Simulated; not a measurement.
# V_Al (−1) in a 80-atom cell of Al2O3 (R-3c)

One charge state (−1) of a vacancy in Al2O3 (R-3c), run in a cell of 80 host atoms with 1 Al taken out.

Calculated with an electronic-structure code; plane-wave PAW DFT, PBEsol; relaxation and single points of a defect supercell at fixed charge in a uniform background.

## Step 1: The starting structure

The cell holds 79 atoms: 31 Al and 48 O. Cell: a = 10.280 Å, b = 10.280 Å, c = 10.280 Å, α = 55.3°, β = 55.3°, γ = 55.3°. It derives from Al2O3 (space group R-3c). Nearest the centre at fractional (0.426, 0.426, 0.426): O25 at 1.86 Å, O19 at 1.86 Å, O48 at 1.86 Å, O17 at 1.97 Å, O24 at 1.97 Å, O46 at 1.97 Å, Al1 at 2.66 Å, Al32 at 2.80 Å. The cell carries charge −1.

Structure file:

```xyz
79
Lattice="4.7739 2.7562 8.6765 -4.7739 2.7562 8.6765 0.0000 -5.5124 8.6765" Properties=species:S:1:pos:R:3 pbc="T T T"
Al    0.0000    0.0000    8.4326
Al    0.0000    0.0000    1.9252
Al    0.0000    0.0000    4.5822
O     0.9268   -1.3781    5.4228
O     1.6569    0.1136    7.5920
O    -1.6569   -0.1136    5.4228
O     0.7301    1.4917    5.4228
O    -0.7301   -1.4917    7.5920
O    -0.9268    1.3781    7.5920
Al    0.0000   -2.7562   12.7708
Al    0.0000   -2.7562   15.4279
Al    0.0000   -2.7562    6.2634
Al    0.0000   -2.7562    8.9205
O     0.9268   -4.1343    9.7611
O     1.6569   -2.6426   11.9302
O    -1.6569   -2.8698    9.7611
O     0.7301   -1.2645    9.7611
O    -0.7301   -4.2479   11.9302
O    -0.9268   -1.3781   11.9302
Al   -2.3869    1.3781   12.7708
Al   -2.3869    1.3781   15.4279
Al   -2.3869    1.3781    6.2634
Al   -2.3869    1.3781    8.9205
O    -1.4601    0.0000    9.7611
O    -0.7301    1.4917   11.9302
O    -4.0438    1.2645    9.7611
O    -1.6569    2.8698    9.7611
O    -3.1170   -0.1136   11.9302
O    -3.3137    2.7562   11.9302
Al   -2.3869   -1.3781   17.1091
Al   -2.3869   -1.3781   19.7662
Al   -2.3869   -1.3781   10.6017
Al   -2.3869   -1.3781   13.2588
O    -1.4601   -2.7562   14.0994
O    -0.7301   -1.2645   16.2685
O    -4.0438   -1.4917   14.0994
O    -1.6569    0.1136   14.0994
O    -3.1170   -2.8698   16.2685
O    -3.3137    0.0000   16.2685
Al    2.3869    1.3781   12.7708
Al    2.3869    1.3781   15.4279
Al    2.3869    1.3781    6.2634
Al    2.3869    1.3781    8.9205
O     3.3137    0.0000    9.7611
O     4.0438    1.4917   11.9302
O     0.7301    1.2645    9.7611
O     3.1170    2.8698    9.7611
O     1.6569   -0.1136   11.9302
O     1.4601    2.7562   11.9302
Al    2.3869   -1.3781   17.1091
Al    2.3869   -1.3781   19.7662
Al    2.3869   -1.3781   10.6017
Al    2.3869   -1.3781   13.2588
O     3.3137   -2.7562   14.0994
O     4.0438   -1.2645   16.2685
O     0.7301   -1.4917   14.0994
O     3.1170    0.1136   14.0994
O     1.6569   -2.8698   16.2685
O     1.4601    0.0000   16.2685
Al    0.0000    2.7562   17.1091
Al    0.0000    2.7562   19.7662
Al    0.0000    2.7562   10.6017
Al    0.0000    2.7562   13.2588
O     0.9268    1.3781   14.0994
O     1.6569    2.8698   16.2685
O    -1.6569    2.6426   14.0994
O     0.7301    4.2479   14.0994
O    -0.7301    1.2645   16.2685
O    -0.9268    4.1343   16.2685
Al    0.0000    0.0000   21.4474
Al    0.0000    0.0000   24.1045
Al    0.0000    0.0000   14.9400
Al    0.0000    0.0000   17.5970
O     0.9268   -1.3781   18.4376
O     1.6569    0.1136   20.6068
O    -1.6569   -0.1136   18.4376
O     0.7301    1.4917   18.4376
O    -0.7301   -1.4917   20.6068
O    -0.9268    1.3781   20.6068
```

The host's dielectric constants go in as inputs: (3.30, 3.30, 3.26) for the electrons alone, (9.72, 9.72, 11.81) with the ions, from a response run on this crystal (DFPT, PBEsol) at that run's own cell.

The cell's shortest repeat is 9.5 Å.

The run is spin-polarised, with the moment locked to 2 μB.

## Step 2: Relaxing the atoms, PBEsol

Each atom starts 0.05 Å or so off its site in a random direction: a symmetric start keeps its symmetry, and would miss off-centre moves and Jahn–Teller distortions. Forces are taken at one point at (¼, ¼, ¼). The cell holds 1 electron more than the neutral one, with a uniform background that keeps it neutral on the whole. The moment is locked at 2 μB to get this spin state; other moments, where tried, are runs of their own.

Contents of qm1_M2.relax/input.yaml:

```yaml
crystal:
  lattice:
    - [2.38693371, 1.37809682, 4.33826903]
    - [-2.38693371, 1.37809682, 4.33826903]
    - [0.0, -2.75619364, 4.33826903]
  atoms:
    - { symbol: Al, position: [0.64792089, 0.64792089, 0.64792089] }
    - { symbol: Al, position: [0.85207911, 0.85207911, 0.85207911] }
    - { symbol: Al, position: [0.14792089, 0.14792089, 0.14792089] }
    - { symbol: Al, position: [0.35207911, 0.35207911, 0.35207911] }
    - { symbol: O, position: [0.44414023, 0.05585977, 0.75] }
    - { symbol: O, position: [0.94414023, 0.25, 0.55585977] }
    - { symbol: O, position: [0.05585977, 0.75, 0.44414023] }
    - { symbol: O, position: [0.75, 0.44414023, 0.05585977] }
    - { symbol: O, position: [0.25, 0.55585977, 0.94414023] }
    - { symbol: O, position: [0.55585977, 0.94414023, 0.25] }
  supercell: [2, 2, 2]
  defects: [{ vacancy: 1 }]
total_charge: -1
basis:
  ecutwfc: 420
  xc_grid: 2
hamiltonian:
  xc: pbesol
kpoints:
  mp_grid: { grid: [1, 1, 1], shift: [0.25, 0.25, 0.25] }
magnetization:
  spin_polarized: true
  initial_magnetization: 2
  spin_locking: { lock_magnetization: hard }
scf:
  occupations: { method: fixed }
  max_iter: 60
output:
  forces: true
  charged_corrections: { epsilon: [3.3, 3.3, 3.26], static_epsilon: [9.72, 9.72, 11.81] }
relax:
  f_tol: 0.02
  max_steps: 80
  random_displacement: { amplitude: 0.05, seed: 9089 }
checkpoint:
  write: "../qm1_M2.relax.run"
  compress: false
  write_wavefunctions: true
  write_every: 100000
```

Started as:

```bash
> dft run input.yaml --threads 8 --pin off --max-ram 22609MiB --backend cpu --events-out ev --progress --plain --runs-dir out
```

Numbers of over 12 decimals in the logs are rounded to 6 here.

What it wrote:

```text
[... repeated set-up lines and file paths are left out, and long positions are rounded to six places ...]
Engine: dft, aarch64-unknown-linux-gnu
Pseudopotentials: kind: paw
Pseudopotential: Al, paw, valence charge 3, recommended cutoff 420 eV (normal), Al.paw
Pseudopotential: O, paw, valence charge 6, recommended cutoff 420 eV (normal), O.paw
Functional definition: PBEsol
  exchange = pbesol_x
  correlation = pbesol_c
Crystal: 79 atoms, lattice volume = 684.980 Å³
Basis set: ecut = 420 eV, 13367 PW (Γ), exchange–correlation on 144×144×144 points (8 copies of the dense FFT grid, shifted against one another)
Bands: 271, of which v1, the nominal top of the filled ones, is band 191 counted from 1 (190 counted from 0)
Symmetry: 1 space group operations
k-points: 1
Non-local potential: Al, projectors of the file, l = 0: 2, l = 1: 2, l = 2: 1
Non-local potential: O, projectors of the file, l = 0: 2, l = 1: 2, l = 2: 1
PAW form: soft (Blöchl's): semilocal exchange-correlation on the pseudo side does not see the compensation charge
PAW frozen core: Al, regenerated for the run's functional, and the local potential with it (the file was generated under x = pbe(κ = 0.804, μ = 0.219515), c = pbe(β = 0.066725))
PAW frozen core: O, regenerated for the run's functional, and the local potential with it (the file was generated under x = pbe(κ = 0.804, μ = 0.219515), c = pbe(β = 0.066725))
PAW one-centre angular grid: Al, 110 points (default); XC on 64 Gauss nodes
PAW one-centre angular grid: O, 110 points (default); XC on 64 Gauss nodes
Initial density: superposition of atomic densities (chi_scale 0.1, normalization cell, long waves kept (reshape's long-wave potential 0.24 eV rms))
Starting moments: Σ|m| = 2 μB on 79 of 79 sites
Initial wavefunctions: pseudopotential atomic-orbital guess
Functional: x = pbesol(κ = 0.804, μ = 0.123457), c = pbesol(β = 0.046)
SCF iter   1: F=—  HF=-43305.591275 eV  |F-HF|=—  |Δ(HF+E_count)|=         —  Δρ=5.81e-2 (↑5.52e-2 ↓5.81e-2)  dr2=8.16e1  dr2_m=1.13e0  M=2.000 μB ∫|m|=2.033 μB  β_m=0.30  ethr=3.10e-3  ⟨swp⟩=5.0  Hψ=1638  notcnv=0  defer=154
preconditioner: auto → Resta (q_TF=auto, 2.475 Å⁻¹)  ε∞=3.4  [insulator: Δε(μ)=0.112 eV  Ē_g=18.004 eV  n_scr=174 (ndim 8)  ℏωp=27.7 eV  f_vac=0.000  ε∞_Penn≈3.4]
spin=Collinear: Resta preconditioning applied to the charge; magnetization (m = ρ↑ − ρ↓) channel mixes plain (no charge-response kernel on spin).
SCF iter   2: F=—  HF=-43288.374120 eV  |F-HF|=—  |Δ(HF+E_count)|=    1.72e1  Δρ=3.71e-2 (↑2.84e-2 ↓3.71e-2)  dr2=2.58e1  dr2_m=1.03e0  M=2.000 μB ∫|m|=2.072 μB  β_m=0.41  ethr=3.10e-3  ⟨swp⟩=2.5  Hψ=916  notcnv=0  defer=156
SCF iter   3: F=—  HF=-43285.686536 eV  |F-HF|=—  |Δ(HF+E_count)|=    2.69e0  Δρ=4.00e-2 (↑1.75e-2 ↓4.00e-2)  dr2=1.97e1  dr2_m=1.52e0  M=2.000 μB ∫|m|=2.137 μB  β_m=0.36  ethr=3.10e-3  ⟨swp⟩=3.0  Hψ=781  notcnv=0  defer=156
SCF iter   4: F=—  HF=-43283.058832 eV  |F-HF|=—  |Δ(HF+E_count)|=    2.63e0  Δρ=2.63e-2 (↑1.14e-2 ↓2.63e-2)  dr2=7.15e0  dr2_m=8.35e-1  M=2.000 μB ∫|m|=2.121 μB  β_m=0.58  ethr=3.10e-3  ⟨swp⟩=2.0  Hψ=581  notcnv=0  defer=156
SCF iter   5: F=—  HF=-43283.438638 eV  |F-HF|=—  |Δ(HF+E_count)|=   3.80e-1  Δρ=2.83e-2 (↑8.21e-3 ↓2.83e-2)  dr2=8.86e0  dr2_m=9.18e-1  M=2.000 μB ∫|m|=2.169 μB  β_m=0.48  ethr=1.87e-3  ⟨swp⟩=2.0  Hψ=777  notcnv=0  defer=156
SCF iter   6: F=—  HF=-43283.163032 eV  |F-HF|=—  |Δ(HF+E_count)|=   2.76e-1  Δρ=2.69e-2 (↑5.21e-3 ↓2.69e-2)  dr2=8.30e0  dr2_m=8.90e-1  M=2.000 μB ∫|m|=2.170 μB  β_m=0.35  ethr=1.87e-3  ⟨swp⟩=2.0  Hψ=635  notcnv=0  defer=155
SCF iter   7: F=—  HF=-43282.714287 eV  |F-HF|=—  |Δ(HF+E_count)|=   4.49e-1  Δρ=2.24e-2 (↑2.33e-3 ↓2.24e-2)  dr2=5.10e0  dr2_m=7.13e-1  M=2.000 μB ∫|m|=2.197 μB  β_m=0.35  ethr=1.87e-3  ⟨swp⟩=2.0  Hψ=487  notcnv=0  defer=152
SCF iter   8: F=—  HF=-43282.452634 eV  |F-HF|=—  |Δ(HF+E_count)|=   2.62e-1  Δρ=1.62e-2 (↑1.13e-3 ↓1.62e-2)  dr2=2.46e0  dr2_m=3.92e-1  M=2.000 μB ∫|m|=2.157 μB  β_m=0.30  ethr=1.33e-3  ⟨swp⟩=1.5  Hψ=480  notcnv=0  defer=152
SCF iter   9: F=—  HF=-43282.401856 eV  |F-HF|=—  |Δ(HF+E_count)|=   5.08e-2  Δρ=1.23e-2 (↑8.65e-4 ↓1.23e-2)  dr2=1.44e0  dr2_m=2.30e-1  M=2.000 μB ∫|m|=2.146 μB  β_m=0.25  ethr=6.43e-4  ⟨swp⟩=1.5  Hψ=475  notcnv=0  defer=152
SCF iter  10: F=—  HF=-43282.451691 eV  |F-HF|=—  |Δ(HF+E_count)|=   4.98e-2  Δρ=1.56e-2 (↑1.42e-3 ↓1.56e-2)  dr2=2.39e0  dr2_m=3.41e-1  M=2.000 μB ∫|m|=2.144 μB  β_m=0.24  ethr=3.76e-4  ⟨swp⟩=2.0  Hψ=550  notcnv=0  defer=154
SCF iter  11: F=—  HF=-43282.372269 eV  |F-HF|=—  |Δ(HF+E_count)|=   7.94e-2  Δρ=8.48e-3 (↑7.73e-4 ↓8.48e-3)  dr2=7.00e-1  dr2_m=1.05e-1  M=2.000 μB ∫|m|=2.128 μB  β_m=0.40  ethr=3.76e-4  ⟨swp⟩=2.0  Hψ=396  notcnv=0  defer=153
SCF iter  12: F=—  HF=-43282.379346 eV  |F-HF|=—  |Δ(HF+E_count)|=   7.08e-3  Δρ=9.98e-3 (↑3.89e-4 ↓9.98e-3)  dr2=9.50e-1  dr2_m=1.56e-1  M=2.000 μB ∫|m|=2.145 μB  β_m=0.35  ethr=1.83e-4  ⟨swp⟩=2.0  Hψ=477  notcnv=0  defer=152
SCF iter  13: F=—  HF=-43282.363140 eV  |F-HF|=—  |Δ(HF+E_count)|=   1.62e-2  Δρ=6.25e-3 (↑1.95e-4 ↓6.25e-3)  dr2=3.75e-1  dr2_m=6.11e-2  M=2.000 μB ∫|m|=2.137 μB  β_m=0.40  ethr=1.83e-4  ⟨swp⟩=1.0  Hψ=478  notcnv=0  defer=150
SCF iter  14: F=—  HF=-43282.359442 eV  |F-HF|=—  |Δ(HF+E_count)|=   3.70e-3  Δρ=4.72e-3 (↑1.12e-4 ↓4.72e-3)  dr2=2.00e-1  dr2_m=3.51e-2  M=2.000 μB ∫|m|=2.133 μB  β_m=0.48  ethr=9.81e-5  ⟨swp⟩=1.0  Hψ=393  notcnv=0  defer=151
SCF iter  15: F=—  HF=-43282.357646 eV  |F-HF|=—  |Δ(HF+E_count)|=   1.80e-3  Δρ=3.16e-3 (↑1.13e-4 ↓3.16e-3)  dr2=9.42e-2  dr2_m=1.53e-2  M=2.000 μB ∫|m|=2.133 μB  β_m=0.51  ethr=5.25e-5  ⟨swp⟩=1.0  Hψ=393  notcnv=0  defer=152
SCF iter  16: F=—  HF=-43282.355875 eV  |F-HF|=—  |Δ(HF+E_count)|=   1.77e-3  Δρ=7.55e-4 (↑5.96e-5 ↓7.55e-4)  dr2=4.91e-3  dr2_m=9.28e-4  M=2.000 μB ∫|m|=2.133 μB  β_m=0.57  ethr=2.47e-5  ⟨swp⟩=1.0  Hψ=393  notcnv=0  defer=151
SCF iter  17: F=—  HF=-43282.356297 eV  |F-HF|=—  |Δ(HF+E_count)|=   4.23e-4  Δρ=2.88e-4 (↑5.03e-5 ↓2.88e-4)  dr2=8.05e-4  dr2_m=1.09e-4  M=2.000 μB ∫|m|=2.133 μB  β_m=0.45  ethr=1.29e-6  ⟨swp⟩=2.0  Hψ=492  notcnv=0  defer=152
SCF iter  18: F=—  HF=-43282.356362 eV  |F-HF|=—  |Δ(HF+E_count)|=   6.51e-5  Δρ=6.72e-4 (↑3.60e-5 ↓6.72e-4)  dr2=4.26e-3  dr2_m=6.75e-4  M=2.000 μB ∫|m|=2.133 μB  β_m=0.30  ethr=2.11e-7  ⟨swp⟩=2.0  Hψ=689  notcnv=0  defer=152  recentre
SCF iter  19: F=—  HF=-43282.356266 eV  |F-HF|=—  |Δ(HF+E_count)|=   9.68e-5  Δρ=2.27e-4 (↑1.92e-5 ↓2.27e-4)  dr2=4.62e-4  dr2_m=8.27e-5  M=2.000 μB ∫|m|=2.133 μB  β_m=0.25  ethr=2.11e-7  ⟨swp⟩=2.0  Hψ=549  notcnv=0  defer=152
[...]
SCF 1 converged in 24 iterations: F = -43282.356256 eV  dr2 = 7.48e-7
  greatest PAW one-centre occupation: 0.867 electrons in one spin orbital (limit 2), on the O atom at site 23 (counted from 0), in its partial waves of l = 0
relax step   1: F+E_penalty+E_count = -43282.35625556 eV  Δ(F+E_penalty+E_count) = +0.000e0 eV  max|allowed force component| = 2.990e0 eV/Å  Δτ_max = 0.0000 Å  (24 SCF iters, dr2 threshold 1.00e-5 eV, accepted)
[... the SCF cycles and remarks between the steps are left out from here to the last step ...]
relax step   2: F+E_penalty+E_count = -43284.76530189 eV  Δ(F+E_penalty+E_count) = -2.409e0 eV  max|allowed force component| = 2.129e0 eV/Å  Δτ_max = 0.1379 Å  (12 SCF iters, dr2 threshold 1.00e-4 eV, accepted)
relax step   3: F+E_penalty+E_count = -43285.98633994 eV  Δ(F+E_penalty+E_count) = -1.221e0 eV  max|allowed force component| = 3.426e-1 eV/Å  Δτ_max = 0.1026 Å  (15 SCF iters, dr2 threshold 1.00e-4 eV, accepted)
relax step   4: F+E_penalty+E_count = -43286.04236039 eV  Δ(F+E_penalty+E_count) = -5.602e-2 eV  max|allowed force component| = 1.915e-1 eV/Å  Δτ_max = 0.0353 Å  (14 SCF iters, dr2 threshold 7.34e-6 eV, accepted)
relax step   5: F+E_penalty+E_count = -43285.99236440 eV  Δ(F+E_penalty+E_count) = +5.000e-2 eV  max|allowed force component| = 4.942e-1 eV/Å  Δτ_max = 0.0477 Å  (14 SCF iters, dr2 threshold 2.29e-6 eV, rejected (line search))
relax step   6: F+E_penalty+E_count = -43286.05881775 eV  Δ(F+E_penalty+E_count) = -1.646e-2 eV  max|allowed force component| = 9.215e-2 eV/Å  Δτ_max = 0.0205 Å  (16 SCF iters, accepted)
relax step   7: F+E_penalty+E_count = -43286.06102281 eV  Δ(F+E_penalty+E_count) = -2.205e-3 eV  max|allowed force component| = 1.741e-2 eV/Å  Δτ_max = 0.0053 Å  (11 SCF iters, dr2 threshold 1.97e-6 eV, accepted)
iter 1 solved again at ethr=6.43e-11 eV; its pass at ethr=3.10e-3 eV (dr2=2.46e-7 eV) is discarded
SCF iter   1: F=—  HF=-43286.061023 eV  |F-HF|=—  |Δ(HF+E_count)|=         —  Δρ=4.20e-6 (↑1.19e-6 ↓4.20e-6)  dr2=2.45e-7  dr2_m=2.77e-8  M=2.000 μB ∫|m|=2.153 μB  β_m=0.30  ethr=6.43e-11  ⟨swp⟩=1.0  Hψ=1232  notcnv=0  defer=150
SCF iter   2: F=—  HF=-43286.061023 eV  |F-HF|=—  |Δ(HF+E_count)|=   2.03e-8  Δρ=7.77e-6 (↑1.33e-6 ↓7.77e-6)  dr2=6.03e-7  dr2_m=8.42e-8  M=2.000 μB ∫|m|=2.153 μB  β_m=0.21  ethr=6.40e-11  ⟨swp⟩=2.0  Hψ=542  notcnv=0  defer=150  recentre
iter 3 did not close the SCF: its close was put off for a magnetic moment that had not settled (scf_convergence_deferred on its scf_iter line)
SCF iter   3: F=-43286.061023 eV  HF=-43286.061023 eV  |F-HF|=2.73e-9  |Δ(HF+E_count)|=   2.59e-8  Δρ=1.09e-6 (↑9.24e-7 ↓1.09e-6)  dr2=2.08e-8  dr2_m=2.90e-9  M=2.000 μB ∫|m|=2.153 μB  β_m=0.42  ethr=2.62e-11  ⟨swp⟩=2.0  Hψ=1259  notcnv=0
SCF iter   4: F=-43286.061023 eV  HF=-43286.061023 eV  |F-HF|=9.90e-9  |Δ(HF+E_count)|=   9.35e-9  Δρ=1.17e-6 (↑3.25e-7 ↓1.17e-6)  dr2=1.48e-8  dr2_m=1.75e-9  M=2.000 μB ∫|m|=2.153 μB  ethr=5.44e-12  ⟨swp⟩=1.0  Hψ=1237  notcnv=0
SCF 8 converged in 4 iterations: F = -43286.061023 eV  dr2 = 1.48e-8
relax step   8: F+E_penalty+E_count = -43286.06102299 eV  Δ(F+E_penalty+E_count) = -1.813e-7 eV  max|allowed force component| = 1.736e-2 eV/Å  Δτ_max = 0.0000 Å  (4 SCF iters, accepted)
NSCF: frozen V_eff on 1 k-points
the band table was solved once a step of the walk had ended and its energy, with any forces and stress, was formed, with the checks that follow a solve (2836 applications of the Hamiltonian). They found nothing against the state; [...]
SCF converged after 4 iterations
Magnetization: 2.0000 μB (192.0000 up, 190.0000 down)
Absolute magnetization: 2.1554 μB (∫|ρ↑−ρ↓|, with the PAW one-centre terms)
Spin contamination: 0.0037 ħ² per cell (⟨S²⟩ above its minimum at these occupations)
Per-site moments (μB) at R_I (Å): [(-0.000744792, 0.768493), (-0.000156652, 0.765603), (-1.7899471451864513e-5, 0.766210), [... 76 left out ...]
Free energy (F): -43286.061023 eV
Harris-Foulkes:  -43286.061023 eV  (|F-HF|=9.90e-9)
Internal energy: -43286.061023 eV  (E = F + TS)
E sigma→0 (E₀):  -43286.061023 eV
Fermi energy:    7.618233 (↑ 7.462912, ↓ 7.618233) eV
--- Per-component energies (eV) ---
  E_band       = 358.284845
  E_kinetic    = 9405.460153
  E_local      = -16076.423793  (includes V_loc(G=0)·N_el)
  E_nonlocal   = 2609.470072
  E_hartree    = 5898.311452
  E_xc         = -4810.221448
  E_vxc        = -5514.940732  (∫ρ·V_xc dr)
  E_paw        = -21440.930035  (= ΣΔE_a)
  E_vpaw       = -1862.024402  (= ΣTr[D̂ρ^β])
  E_aug_tail   = 0.121037  (compensation charges beyond the density's cutoff)
  E_ewald      = -18874.135590
  E_core_change = 2.287129  (= ΣΔE_core)
  E_smearing   = -0.000000  (= −TS)
  E_closure    = -0.000000  (closes the sum)
  E_deformation_potential = -18.217051  (in the stress; not in F)
  Σ components = -43286.061023   (vs F -43286.061023, Δ=0.00e0)
--- Forces (eV/Å), atoms counted from 1 ---
  atom   1  Al     0.00143247    -0.00447181    -0.01095096
  atom   2  Al    -0.00348833     0.00242874     0.00766707
  [... 14 atoms left out ...]
  atom  17  O     -0.00783059    -0.00686488     0.00531050
  [... 1 atom left out ...]
  atom  19  O     -0.01354693     0.01190107    -0.00033297
  [... 4 atoms left out ...]
  atom  24  O     -0.00783530    -0.00232375     0.01668694
  atom  25  O      0.00153012    -0.00023287     0.00596891
  [... 6 atoms left out ...]
  atom  32  Al    -0.00935923    -0.00691433    -0.00477058
  [... 13 atoms left out ...]
  atom  46  O      0.01293970     0.00053538     0.00589030
  [... 1 atom left out ...]
  atom  48  O     -0.00377619    -0.00563913     0.00171293
  [... 3 atoms left out ...]
  atom  52  Al     0.01143894    -0.00950716    -0.00062045
  [... 9 atoms left out ...]
  atom  62  Al    -0.00161471     0.01462793     0.00014476
  [... 17 atoms left out ...]
  max |Σ_I F_I| component: 2.17e-5 eV/Å
--- Charged-cell corrections in eV (Makov–Payne, q = -1.000 e, ε = [9.720, 9.720, 11.810]) ---
  F (periodic)     = -43286.061023  (uncorrected; the corrections below are reported, never added to it)
  E_corr1          = +0.227441  (monopole, q²α_M/2ε̄L, of the cell on which ε is isotropic)
  F Makov-Payne    = -43285.833582  (F + E_corr1; no measured alignment; for a localised charge, not one spread in a band: unchecked)
  no potential alignment in this run, which stands beside a crystal: run the host's input off dft write-host-input, and read the two finished runs by dft place-levels (neither reads a slab, a wire or a sheet, whose cell leaves a vacuum)
--- Band table (eV) ---
  k-point 0 ↑: bands = ["-11.8554", "-11.3282", "-10.9307", "-10.9114", [... 263 left out ...] "20.3111", "20.3730", "20.4326", "20.4624"]
  k-point 0 ↓: bands = ["-11.8212", "-11.2916", "-10.9094", "-10.8566", [... 263 left out ...] "20.3335", "20.3847", "20.4457", "20.4742"]
--- Relaxed structure (8 steps of the walk, 7 accepted, 0 SCFs on fresh bases) ---
  F+E_penalty+E_count = -43286.06102299 eV   max|allowed force component| = 1.736e-2 eV/Å
  atoms:
    - { symbol: Al, position: [0.331076, 0.329929, 0.331044] }
    - { symbol: Al, position: [0.074307, 0.073113, 0.074277] }
    [... 14 atoms left out ...]
    - { symbol: O, position: [0.370233, 0.208611, 0.533316] }
    [... 1 atom left out ...]
    - { symbol: O, position: [0.260950, 0.475043, 0.642689] }
    [... 4 atoms left out ...]
    - { symbol: O, position: [0.209791, 0.532146, 0.370205] }
    - { symbol: O, position: [0.476199, 0.641469, 0.260948] }
    [... 6 atoms left out ...]
    - { symbol: Al, position: [0.087620, 0.568168, 0.565024] }
    [... 13 atoms left out ...]
    - { symbol: O, position: [0.533293, 0.369094, 0.209780] }
    [... 1 atom left out ...]
    - { symbol: O, position: [0.642671, 0.259749, 0.476231] }
    [... 3 atoms left out ...]
    - { symbol: Al, position: [0.565006, 0.086465, 0.569306] }
    [... 9 atoms left out ...]
    - { symbol: Al, position: [0.569293, 0.563866, 0.087610] }
    [... 17 atoms left out ...]
```

It took 1.8 min on 8 threads of Arm Neoverse V2, shared host; peak memory 2.3 GiB.

The steps of the relaxation:

```csv
step,energy less that of the first step (eV),largest force component (eV/Å)
1,0.0000,2.9899
2,-2.4090,2.1286
3,-3.6301,0.3426
4,-3.6861,0.1915
5,-3.6361,0.4942
6,-3.7026,0.0921
7,-3.7048,0.0174
8,-3.7048,0.0174
```

Relaxation step 5 was tried and not accepted.

The atoms that moved most (Å, from the sites as typed, ahead of the random displacement, the mean shift of all atoms taken out):

```csv
atom,dx,dy,dz,length
Al1,0.000,0.000,0.176,0.176
O48,0.166,-0.021,0.033,0.170
O19,-0.101,-0.133,0.033,0.170
O25,-0.064,0.154,0.032,0.170
O17,0.036,-0.077,-0.110,0.139
O24,-0.084,0.007,-0.110,0.139
O46,0.048,0.069,-0.110,0.139
Al52,-0.108,0.039,-0.008,0.115
```

The largest force component ends at 0.0174 eV/Å, within the tolerance of 0.02 eV/Å. The energy fell by 3.70 eV, counted from the randomly displaced start.

Neighbours of the ideal centre at the end:

```csv
atom,distance (Å)
O25,2.020
O19,2.025
O48,2.030
O24,2.108
O46,2.112
O17,2.116
Al1,2.482
Al32,2.687
Al62,2.687
Al52,2.696
```

[end of part 1 of 2]

[Logs are printed without paths, hosts, clocks, repeated set-up lines and the standing remarks that a program may print on its own settings, such as how far it seeks lower states.]

[Hosts, paths, dates, database ids (printed as entryN), source tags and the programs' standing remarks are cut or masked in the printed files.]

[A defect's name tells the site on which it was built; relaxed atoms can leave that site.]

[For some hosts the program warned that the k-mesh of the response run may be too coarse for force constants and the static dielectric constant; such warnings are not shown here.]
